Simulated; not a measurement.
# GaN (P6_3mc): Zn_Ga, q = +1, part 2 of 2

Wanted: the geometry of Zn_Ga at charge +1 in GaN (P6_3mc), and the states that it brings. We take a cell of 72 host atoms with 1 Ga taken out and 1 Zn put in.

Plane-wave PAW DFT, r2SCAN; relaxation and single points of a defect supercell at fixed charge in a uniform background.

So far: Starting point; Relaxation, r2SCAN.

## Step 3: Single point

Level of this step: plane-wave PAW DFT, r2SCAN; single point of a charged defect supercell on the structure relaxed with r2SCAN; PAW set soft_1.

Defect states can disperse in a cell of this size, so the energy is taken again at a 2×2×2 shifted mesh, on the relaxed structure. This run also reports how far each state near the gap is spread, and the spin density at the nuclei.

The sampling is now a 2×2×2 shifted mesh.

qp1_M2.point/input.yaml reads:

```yaml
crystal:
  checkpoint: "../qp1_M2.relax.run"
  host: checkpoint
total_charge: 1
basis:
  ecutwfc: 500
  xc_grid: 2
hamiltonian:
  xc: r2scan
  pseudopotentials: { kind: paw, paw: { folder: soft_1 } }
kpoints:
  mp_grid: { grid: [2, 2, 2], shift: [0.5, 0.5, 0.5] }
magnetization:
  spin_polarized: true
  initial_magnetization: 2
  spin_locking: { lock_magnetization: hard }
scf:
  occupations: { method: fermi_dirac, width: 0.01 }
  max_iter: 60
output:
  forces: true
  eigenvalues: true
  charged_corrections:
    epsilon: [5.83, 5.83, 6.02]
    static_epsilon: [10.1, 10.1, 11.19]
    defect_position: [0.444444, 0.555556, 0.499553]
  eigenstates: { localisation: true }
  populations: true
  efg: {}
  band_densities: [{ bands: [v1, v1] }, { bands: [c1, c1] }]
  write_density: true
  write_potential: true
  volumetric_format: npy
  elf: true
checkpoint:
  read: "../qp1_M2.relax.run"
  write: "../qp1_M2.point.run"
  compress: false
  write_wavefunctions: false
  write_every: 100000
```

On the command line:

```sh
dft run input.yaml --threads 4 --pin off --max-ram 15073MiB --backend cpu --events-out ev --progress --plain --runs-dir out
```

Numbers of over 12 decimals in the logs are rounded to 6 here.

Output:

```text
[...]
crystal.checkpoint: the structure is that of <dir>, a `relax` run, at its step 7: its result, under r2scan at a charge of 1 e; 72 atoms read, 0 with a starting moment; crystal.structure_sha256 for this input is
[...]
Crystal: 72 atoms, lattice volume = 818.845 Å³
Basis set: ecut = 500 eV, 20899 PW (Γ), exchange–correlation on 144×144×160 points (8 copies of the dense FFT grid, shifted against one another)
Bands: 396, of which v1, the nominal top of the filled ones, is band 323 counted from 1 (322 counted from 0)
Symmetry: 1 space group operations
[...]
k-points: 4 of 8 (time reversal used)
[...]
Stability of the state it starts from, as read at its close in the collinear treatment: not read, because the mixer in use, unlike msr1, does not test its closes by its own steps (another_mixer); its run was given moments
Starting moments: Σ|m| = 2 μB on 72 of 72 sites; this step starts from the density that it was given
[...]
SCF iter  12: F=-149892.109987 eV  HF=-149892.109987 eV  |F-HF|=8.32e-9  |Δ(HF+E_count)|=   5.56e-8  Δρ=1.39e-6 (↑1.39e-6 ↓1.35e-6)  dr2=4.01e-8  dr2_τ=3.30e-10  dr2_m=6.37e-10  M=2.000 μB ∫|m|=2.386 μB  ethr=1.55e-11  ⟨swp⟩=7.0  Hψ=16879  notcnv=0
SCF 1 converged in 12 iterations: F = -149892.109987 eV  dr2 = 4.01e-8
[...]
this state was not tested for a lower state beside it, because the mixer in use, unlike msr1, does not test its closes by its own steps (another_mixer; see scf.mixing.algorithm and scf.lower_state_search)
SCF converged after 12 iterations
Magnetization: 2.0000 μB (324.0000 up, 322.0000 down)
Absolute magnetization: 2.3884 μB (∫|ρ↑−ρ↓|, with the PAW one-centre terms)
[...]
Per-site moments (μB) at R_I (Å): [(0.000582544, 0.801736), (0.00236278, 0.791763), (0.030513, 0.799251), [... 69 left out ...]
Free energy (F): -149892.109987 eV
[...]
Internal energy: -149892.109949 eV  (E = F + TS)
E sigma→0 (E₀):  -149892.109968 eV
Entropy (-TS):   -0.000038 eV (-0.001 meV/atom)
Fermi energy:    9.268010 (↑ 10.961887, ↓ 9.180238) eV
[...]
--- Forces (eV/Å), atoms counted from 1 ---
  atom   1  Ga     0.02851512     0.00558744     0.00812262
  atom   2  Ga     0.15666956    -0.03115582     0.09728894
  [... 8 atoms left out ...]
  atom  11  N     -0.16652068     0.04976194    -0.06823638
  [... 1 atom left out ...]
  atom  13  Ga     0.09844262     0.12793472     0.06461953
  [... 12 atoms left out ...]
  atom  26  Ga     0.08437160     0.12882020    -0.01794563
  [... 7 atoms left out ...]
  atom  34  Zn     0.23983257    -0.06824122     0.12391506
  atom  35  N     -0.03803355     0.00401311    -0.02333525
  [... 1 atom left out ...]
  atom  37  Ga    -0.13733221     0.09402164     0.01076959
  [... 2 atoms left out ...]
  atom  40  N     -0.01293638    -0.09447466    -0.02713918
  atom  41  Ga    -0.07303815     0.05367436     0.06866140
  [... 1 atom left out ...]
  atom  43  N     -0.10016862     0.05078974    -0.14516718
  [... 14 atoms left out ...]
  atom  58  Ga    -0.01725346    -0.15698286    -0.03372070
  [... 14 atoms left out ...]
  max |Σ_I F_I| component: 1.14e-2 eV/Å
--- PAW observables at the nuclei: V_zz in 10²¹ V/m², potentials from the cell's mean, atoms counted from 1 ---
  [... 20 lines on atoms farther from the defect left out ...]
  atom  11  N  V_zz =    -0.284905   η = 0.7469   by run symmetry: allowed
            electrostatic potential = -517.782496 V   contact ρ = 1412.824439 e/Å³   contact ρ_s (e/Å³): all electrons +0.169550, valence +0.377438
  [... 2 lines on atoms farther from the defect left out ...]
  atom  13  Ga V_zz =    +1.589256   η = 0.3908   by run symmetry: allowed
[...]
atom  26  Ga V_zz =    -1.137921   η = 0.9591   by run symmetry: allowed
[...]
atom  34  Zn V_zz =    -2.070218   η = 0.9211   by run symmetry: allowed
[...]
atom  35  N  V_zz =    +0.738478   η = 0.2241   by run symmetry: allowed
[...]
atom  37  Ga V_zz =    +1.523802   η = 0.1564   by run symmetry: allowed
[...]
atom  40  N  V_zz =    +0.601875   η = 0.2400   by run symmetry: allowed
[...]
atom  41  Ga V_zz =    +0.748481   η = 0.6568   by run symmetry: allowed
[...]
atom  43  N  V_zz =    -0.212240   η = 0.8828   by run symmetry: allowed
[...]
atom  58  Ga V_zz =    +1.355947   η = 0.8854   by run symmetry: allowed
[...]
F Makov-Payne    = n/a  (the rows are of the electrons' constant alone; dft place-levels tells what screens the charge)
[...]
--- Band table (eV; the first three rows and the last of 8) ---
[...]
[... further k-points left out ...]
--- Löwdin populations: 72 sites ---
  site symbol       q [e]    m [muB]
     0     Ga     12.1387    -0.0061
     1     Ga     12.1532    -0.0133
  [... 8 atoms left out ...]
    10      N      5.9170     0.1960
  [... 1 atom left out ...]
    12     Ga     12.1553    -0.0131
  [... 12 atoms left out ...]
    25     Ga     12.1540    -0.0147
  [... 7 atoms left out ...]
    33     Zn     10.4486     0.0324
    34      N      5.8889     0.2561
  [... 1 atom left out ...]
    36     Ga     12.1531    -0.0128
  [... 2 atoms left out ...]
    39      N      5.8949     0.2393
    40     Ga     12.1545    -0.0125
  [... 1 atom left out ...]
    42      N      5.9107     0.2113
  [... 14 atoms left out ...]
    57     Ga     12.1532    -0.0147
  [... 14 atoms left out ...]
  spilling = 0.001902 (of n_electrons = 646.000000)
--- Band densities, each state counted as filled ---
  window                                       electrons  max residual (eV)  cut levels
  bands: [v1, v1]                    1.000000 + 1.000000             1.4e-4           0
  bands: [c1, c1]                    1.000000 + 1.000000             1.7e-4           0
```

Elapsed: 7.4 min, on 4 threads of Arm Neoverse V2, shared host; peak memory 8.1 GiB.

Reading the cycles: dr2 is the Hartree energy of the density residual (eV), the measure of convergence; HF is the Harris–Foulkes estimate of the energy, which meets the free energy F at convergence.

Under r2SCAN at a 2×2×2 shifted mesh the largest force component on this structure is 0.24 eV/Å, so it isn't at rest in these settings.

States next to the filling edge at the first k-point, on the run's own zero (eigenstates.tsv). The participation number counts the atoms that a state is spread over, of 72; bands count from 0.

| spin | band | energy (eV) | occupation | participation | largest share on | share |
| --- | --- | --- | --- | --- | --- | --- |
| down | 316 | 8.604 | 1.00 | 39.1 | N43 | 0.06 |
| down | 317 | 8.780 | 1.00 | 41.0 | N39 | 0.05 |
| down | 318 | 8.831 | 1.00 | 41.0 | N63 | 0.04 |
| down | 319 | 8.907 | 1.00 | 42.7 | N11 | 0.05 |
| down | 320 | 8.973 | 1.00 | 41.6 | N71 | 0.04 |
| down | 321 | 9.009 | 1.00 | 31.1 | N11 | 0.10 |
| down | 322 | 9.262 | 0.00 | 18.6 | N40 | 0.17 |
| down | 323 | 9.336 | 0.00 | 15.7 | N35 | 0.19 |
| down | 324 | 13.319 | 0.00 | 69.1 | N24 | 0.02 |
| down | 325 | 14.103 | 0.00 | 60.2 | N63 | 0.02 |
| down | 326 | 14.139 | 0.00 | 60.3 | N36 | 0.03 |
| up | 318 | 8.747 | 1.00 | 41.0 | N35 | 0.04 |
| up | 319 | 8.781 | 1.00 | 43.2 | N11 | 0.06 |
| up | 320 | 8.836 | 1.00 | 39.8 | N35 | 0.07 |
| up | 321 | 8.853 | 1.00 | 39.1 | N40 | 0.06 |
| up | 322 | 9.058 | 1.00 | 41.8 | N40 | 0.07 |
| up | 323 | 9.102 | 1.00 | 42.0 | N35 | 0.07 |
| up | 324 | 13.265 | 0.00 | 69.3 | N24 | 0.02 |
| up | 325 | 14.056 | 0.00 | 60.1 | N19 | 0.02 |
| up | 326 | 14.079 | 0.00 | 60.3 | N36 | 0.03 |
| up | 327 | 14.401 | 0.00 | 66.2 | Ga53 | 0.03 |
| up | 328 | 14.407 | 0.00 | 63.6 | Ga18 | 0.03 |

Under r2SCAN at the first k-point of a 2×2×2 shifted mesh, the highest filled state is spin up, spread over 42 of 72 atoms, and the lowest empty one, 0.16 eV above it, is spin down, spread over 19 of 72 atoms.

Löwdin populations of the atoms near the centre, and their excess over far atoms of the same element, which can also hold differences between inequivalent host sites (the log counts sites from 0):

| atom | distance from the centre (Å) | electrons | excess |
| --- | --- | --- | --- |
| Zn34 | 0.03 | 10.449 | - |
| N11 | 2.00 | 5.917 | 0.115 |
| N35 | 2.00 | 5.889 | 0.087 |
| N43 | 2.00 | 5.911 | 0.108 |
| N40 | 2.01 | 5.895 | 0.093 |
| Ga13 | 3.17 | 12.155 | 0.017 |
| Ga41 | 3.18 | 12.154 | 0.016 |
| Ga58 | 3.18 | 12.153 | 0.015 |

The largest moments in the atoms' spheres: N35 0.18, N40 0.17, N43 0.15, N11 0.14, Zn34 0.08, N27 0.07 μB.

Contact couplings A = (2/3) μ0 ge μB gN μN ρs / (2S h), for each element's most abundant magnetic isotope:

| atom | isotope | distance from the centre (Å) | contact spin density (e/Å³) | A (MHz) |
| --- | --- | --- | --- | --- |
| Ga26 | 69Ga | 3.18 | -0.600 | -47.8 |
| Ga58 | 69Ga | 3.18 | -0.597 | -47.6 |
| Ga42 | 69Ga | 3.18 | -0.564 | -45.0 |
| Ga33 | 69Ga | 3.19 | -0.554 | -44.1 |
| Ga10 | 69Ga | 3.18 | -0.547 | -43.6 |
| Ga66 | 69Ga | 3.19 | -0.542 | -43.2 |
| Ga2 | 69Ga | 3.19 | -0.527 | -42.0 |
| Ga37 | 69Ga | 3.18 | -0.515 | -41.0 |
| Ga13 | 69Ga | 3.17 | -0.509 | -40.6 |
| Ga45 | 69Ga | 3.18 | -0.505 | -40.2 |

Spin density in the ac plane at fractional y = 0.556, through the centre, with atoms of Ga and N and Zn within 0.45 Å of it.

Ten even steps from '_' (0.00 e/Å³) to '@' (0.25 e/Å³), each cell a mean:
```
______________________________________________________
______________________________________________________
______________________________________________________
______________________________________________________
______________________________________________________
______________________::--..__________________________
____________________..++%%--__________________________
____....____________..++%%--______________..__________
____________________..--++::__________________________
______________________________________________________
________________________..____________________________
______________________**@@::__________________________
______________________--++..__________________________
______________________________________________________
______________________________________________________
______________________________________________________
______________________________________________________
______________________________________________________
____......____________......____________....__________
____......____________......____________......________
________________________..____________________________
______________________________________________________
______________________________________________________
______________________________________________________
```
Columns run along a (9.5 Å), rows up along c (10.4 Å). Atoms in or near the plane, at fractional coordinates: Ga at (0.11, 0.50), N at (0.11, 0.19), Ga at (0.11, 0.00), N at (0.11, 0.69), Zn at (0.44, 0.50), N at (0.44, 0.19), Ga at (0.44, 0.00), N at (0.45, 0.69), Ga at (0.78, 0.50), N at (0.78, 0.19), Ga at (0.78, 0.00), N at (0.78, 0.69).

Electrostatic potential energy in the ac plane at fractional y = 0.556, through the centre, with atoms of Ga and N and Zn within 0.45 Å of it. With pseudopotentials it is smooth inside the atoms' cores, unlike the true potential.

Values in eV, 13 rows by 16 columns, each cell a mean:
```
  5  19  16   6  11   7  12  22   5  10  10   6  22  10   8  11
 12   9   9  12  12  12  10   9  11  12  12  11   8  10  12  12
 10  12  12   9   5   8  12  12  11   6   6  11  12  12   7   5
  6 -20 -18   6   3   7 -13 -28   1   4   5   0 -25  -8   6   3
 10 -15 -13  10  12  12  -3 -15   7  12  12   4 -20  -3  12  12
  6  10   9   7  12  10  -9 -16   4  13  11   5  13   6  10  12
  4  33  31   4  12   5 -32 -37 -13  11   9  11  37  19   7  11
  9   6   5   9  12  11   0  -6   8  12  12   7   6   6  11  12
 12  12  12  11  10  11  13  13  12  10  11  12  12  12  11  10
  8   2   3   7   2   6   5  -1   8   3   3   8  -1   6   5   2
  6 -30 -28   8   8   9 -18 -35   0   8   9  -4 -36 -14   9   8
 10   0   1  11  13  12   4  -1   9  12  12   8  -2   5  12  13
  4  27  24   4  12   6  18  30   6  11  10   8  31  14   7  11
```
Columns run along a (9.5 Å; values clipped at the 3rd and 97th percentile), rows up along c (10.4 Å). Atoms in or near the plane, at fractional coordinates: Ga at (0.11, 0.50), N at (0.11, 0.19), Ga at (0.11, 0.00), N at (0.11, 0.69), Zn at (0.44, 0.50), N at (0.44, 0.19), Ga at (0.44, 0.00), N at (0.45, 0.69), Ga at (0.78, 0.50), N at (0.78, 0.19), Ga at (0.78, 0.00), N at (0.78, 0.69).

Valence density in the ac plane at fractional y = 0.556, through the centre, with atoms of Ga and N and Zn within 0.45 Å of it. It is the smooth field of the valence electrons, not physical close to the nuclei.

Values in e/Å³, 13 rows by 16 columns, each cell a mean:
```
 1  6  5  0  0  0  3  8  1  0  0  1  9  2  0  0
 0  0  0  0  0  0  0  0  0  0  0  0  0  0  0  0
 0  0  0  0  0  0  0  0  0  0  0  0  0  0  0  0
 1  2  2  1  0  0  2  3  1  0  0  1  3  2  0  0
 0  2  2  0  0  0  1  2  1  0  0  1  2  1  0  0
 0  2  2  0  0  0  1  2  0  0  0  1  3  1  0  0
 1 15 13  1  0  0  7 18  1  0  0  2 22  4  0  0
 0  1  1  0  0  0  0  1  0  0  0  0  1  0  0  0
 0  0  0  0  0  0  0  0  0  0  0  0  0  0  0  0
 0  1  1  0  0  0  1  1  0  0  0  1  1  1  0  0
 1  3  3  1  0  0  2  3  1  0  0  1  3  2  0  0
 0  1  1  0  0  0  1  1  0  0  0  0  1  1  0  0
 1 12  9  0  0  0  5 15  1  0  0  1 16  3  0  0
```
Columns run along a (9.5 Å), rows up along c (10.4 Å). Atoms in or near the plane, at fractional coordinates: Ga at (0.11, 0.50), N at (0.11, 0.19), Ga at (0.11, 0.00), N at (0.11, 0.69), Zn at (0.44, 0.50), N at (0.44, 0.19), Ga at (0.44, 0.00), N at (0.45, 0.69), Ga at (0.78, 0.50), N at (0.78, 0.19), Ga at (0.78, 0.00), N at (0.78, 0.69).

From the caveats of place-levels on the r2SCAN run of this state at a 2×2×2 shifted mesh, each cut to its opening words:

- charge +1 (2 μB): it parts from the run at its places by a charge that spreads by about 3 Å along one vector (1.8 Å or more is wide), by its potential at epsilon [5.83, 5.83, [...]
- charge +1 (2 μB): its moments are held at its close (magnetization.spin_locking), by a field of 0.013 eV a Bohr magneton, and its energy and levels are of the state that this [...]
- charge +1 (2 μB): flagged: stability check not made

## Step 4: Outcome

```json
{
  "charge": "+1",
  "total moment": "2.00 μB, locked in the input",
  "energy gained in the first finished relaxation of this state as set up": "2.10 eV, from the randomly displaced start",
  "largest displacement from the ideal sites": "0.06 Å",
  "neighbours of Zn34": "N 1.98, N 1.99, N 2.02, N 2.03, Ga 3.15, Ga 3.16, Ga 3.16, Ga 3.16, Ga 3.17, Ga 3.18, Ga 3.18, Ga 3.20, Ga 3.20, Ga 3.20 Å",
  "move of Zn34 off its site": "0.03 Å",
  "highest filled state at the first k-point": "spin up, spread over 42 of 72 atoms",
  "lowest empty state at the first k-point": "0.16 eV above it, spin down, spread over 19 of 72 atoms",
  "largest moment in an atom's sphere": "0.18 μB on N35; 1 other comes within a tenth of that"
}
```

In words: At charge +1 the cell relaxes by 2.10 eV from its start (a figure that depends in part on that start) in its first finished relaxation; after the last one (r2SCAN) atoms stand up to 0.06 Å from the ideal sites; at the first k-point the highest filled state is spread over 42 of 72 atoms and the lowest empty one lies 0.16 eV above it. place-levels (r2SCAN) holds charge +1 at 0 μB (lowest) and 2 μB (0.04 eV over the lowest), and puts (+1/0) at -0.01 eV (with band filling) above the valence top, with a gap of 2.35 eV. The energy fell by 2.101 eV from the randomly displaced start; against the sites as typed, N40 ends farthest off, by 0.06 Å, once the mean shift is taken out. Under r2SCAN the spin or a carrier reads as spread out; as far as it is, those hyperfine couplings shrink as the cell grows and aren't those of a centre alone. Keep in mind: r2SCAN makes the gap too small and tends to spread out bound carriers; force components of up to 0.24 eV/Å remain in a run at the final settings.

[Logs are printed without paths, hosts, clocks, repeated set-up lines and the standing remarks that a program may print on its own settings, such as how far it seeks lower states.]

[Hosts, paths, dates, database ids (printed as entryN), source tags and the programs' standing remarks are cut or masked in the printed files.]

[A defect's name tells the site on which it was built; relaxed atoms can leave that site.]

[For some hosts the program warned that the k-mesh of the response run may be too coarse for force constants and the static dielectric constant; such warnings are not shown here.]
